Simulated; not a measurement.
# Inequivalent k-points of a 10×10×10 mesh for body-centred cubic tantalum

Tantalum is a metal, and the sharp edge of its Fermi surface calls for a dense k-mesh. The cost of a ground-state run is close to proportional to the number of k-points at which the bands must actually be solved, so it pays to know that number before the run starts. The first attempt below contains an error, which is found and corrected further on.

## Which k-points share their energies

A point operation $R$ of the crystal leaves the Hamiltonian unchanged and carries a Bloch state at $\mathbf k$ into one at $R\mathbf k$. Hence

$$E_n(R\mathbf k)=E_n(\mathbf k).$$

In a non-magnetic crystal, time reversal adds

$$E_n(-\mathbf k)=E_n(\mathbf k).$$

The group $G$ that acts on the k-points is therefore the point group $P$ with inversion added. Points that differ by a reciprocal-lattice vector are the same point. With equal divisions along the three reciprocal vectors and a mesh centred on Γ, every operation of $G$ carries the mesh onto itself.

| quantity | symbol | value | unit | origin |
| --- | --- | --- | --- | --- |
| divisions along reciprocal vector 1 | $n_1$ | 10 | – | setting of the run |
| divisions along reciprocal vector 2 | $n_2$ | 10 | – | setting of the run |
| divisions along reciprocal vector 3 | $n_3$ | 10 | – | setting of the run |
| order of the point group | $∣P∣$ | 48 | – | from the space group |
| order of the group acting on k (point group with k → −k added) | $∣G∣$ | 48 | – | from the space group |
| mesh points with k ≡ −k | $F(I)$ | 8 | – | 2 for each even division and 1 for each odd one, multiplied |

The point group of tantalum already contains inversion, so time reversal adds nothing and $|G|=|P|=48$.

## First attempt: division by the order of the group

The mesh holds

$$N=n_1n_2n_3=10\times10\times10=1000$$

points. A k-point and its images under $G$ form an orbit, and one member of each orbit is enough. A general point has $|G|$ images, which gives

$$\frac{N}{|G|}=\frac{1000}{48}=20.8.$$

The number of orbits must be whole, so the result is rounded up to $N_{irr}=21$.

## A check on the weights

Each retained point carries a weight equal to the size of its orbit, and the weights must add up to 1000. Every operation leaves Γ in place, so Γ is an orbit of one point. The other 20 orbits would have to hold the remaining $1000-1$ points with at most 48 in each, and they cannot. The value 21 is too small.

The fault lies in giving every orbit its full 48 members. A point on a rotation axis or a mirror plane is its own image under some operations and has fewer distinct images. The same holds for a point on a zone face that an operation returns to itself modulo a reciprocal vector. The fraction 20.8 is a lower bound on the count, and rounding it hid the warning that it was not an integer.

## Counting fixed points

Let $F(R)$ be the number of mesh points with $R\mathbf k=\mathbf k$ modulo a reciprocal vector. The sum $\sum_R F(R)$ counts all pairs of an operation and a point that it fixes. A point in an orbit of $m$ members is fixed by $|G|/m$ operations, so the $m$ members together contribute $|G|$ pairs, whatever $m$ is. This gives Burnside's lemma:

$$N_{irr}=\frac{1}{|G|}\sum_R F(R).$$

To find $F(R)$, write $\mathbf k$ in the reciprocal basis as three integers from 0 to 9, each divided by 10. With $R$ as an integer matrix in the basis of the cell, count the points for which $(R^{T}-1)\mathbf k$ is a vector of integers.

Two cases show what this does. Inversion requires $2\mathbf k$ to be a reciprocal vector, so each component is 0 or 1/2, which gives $F(I)=2\times2\times2=8$. A twofold rotation about a cube axis fixes the 10 mesh points on the axis through Γ and another 10 on a parallel line in the zone boundary, 20 in all.

operations of G on this mesh, gathered by kind and by the number of mesh points that each leaves in place (from the rotation matrices in the basis of the cell: F counts the solutions of (Rᵀ − 1)k = integer vector on the mesh):

| kind of operation | number of operations | fixed points F of each | product |
| --- | --- | --- | --- |
| identity | 1 | 1000 | 1000 |
| mirror | 9 | 100 | 900 |
| twofold rotation | 9 | 20 | 180 |
| fourfold rotation | 6 | 10 | 60 |
| threefold rotation | 8 | 10 | 80 |
| inversion | 1 | 8 | 8 |
| fourfold rotoinversion | 6 | 2 | 12 |
| threefold rotoinversion | 8 | 2 | 16 |

Adding the last column gives

$$\sum_R F(R)=2256,$$

and therefore

$$N_{irr}=\frac{2256}{48}=47.$$

The result is an integer, as it must be. The saving against the full mesh is

$$\frac{N}{N_{irr}}=\frac{1000}{47}=21.3,$$

which is the following share of the ideal factor of 48:

$$\eta=\frac{21.3}{48}=0.44.$$

If only the pairing of $\mathbf k$ with $-\mathbf k$ were left, the same lemma for a group of two operations would give

$$N_{TR}=\frac{N+F(I)}{2}=\frac{1000+8}{2}=504.$$

| step | symbol | value | unit |
| --- | --- | --- | --- |
| points in the mesh | $N$ | 1000 | – |
| rough estimate | $N/∣G∣$ | 20.8 | – |
| sum of the products | $\sum_R F(R)$ | 2256 | – |
| irreducible k-points | $N_{irr}$ | 47 | – |
| saving against the full mesh | $N/N_{irr}$ | 21.3 | – |
| share of the ideal saving that is reached | $\eta$ | 0.44 | – |
| count with time reversal alone | $N_{TR}$ | 504 | – |

## Comparison with the program's count

The reference is the number of points to which the program reduced this mesh in a PBE plane-wave calculation. The starting structure came from the Crystallography Open Database.

| quantity | this estimate | held against | unit | estimate less reference |
| --- | --- | --- | --- | --- |
| irreducible k-points, against the number that the program reduced the mesh to | 47 | 47 (a) | – | 0 |
| rough estimate, against the same number | 20.8 | 47 (a) | – | −26.2 (−56 %) |

(a) Full calculation: unnamed code, DFT, PBE, plane-wave PAW, default files, scalar-relativistic, ground state.

The exact count agrees with the program's. This confirms the symmetry group and the counting, but it does not test the functional, which plays no part in either number. Spin–orbit coupling, which is strong in tantalum, would change the bands but not this count, as long as the crystal stays non-magnetic.

The shortfall of the rough estimate is fully accounted for by the table. The operations other than the identity contribute the fixed points beyond the first 1000, and $(2256-1000)/48=26.2$ is the missing number. Mirrors supply 900 of these fixed points, about seven tenths of the shortfall.

## What limits the count

The divisions are exact integers, so the input that matters is the symmetry, through $|G|$. With one atom in the cell, no atom can be displaced against another, but a strain, a field or magnetic order can lower the group. The count then rises, up to 504 while either inversion or time reversal survives, and up to 1000 if no operation but the identity is left.

For $n$ divisions in each direction, a mirror fixes the mesh points of one plane, $n^2$ of them. The two leading terms for this lattice are therefore

$$N_{irr}\approx\frac{n^3+9n^2}{48}.$$

The mirror term is $9/n$ of the first term. At $n=10$ the two are nearly equal, and the count grows with a power of $n$ between two and three. Only for $n$ much larger than 9 does it approach $n^3/48$, and the saving its full factor of 48.

Measured cost: 0.37 s on 4 threads of Intel Xeon Platinum 8488C (Sapphire Rapids), shared host (SCF and bands, PBE, Ta, 1 atom, k-mesh 10×10×10, cutoff 420 eV).
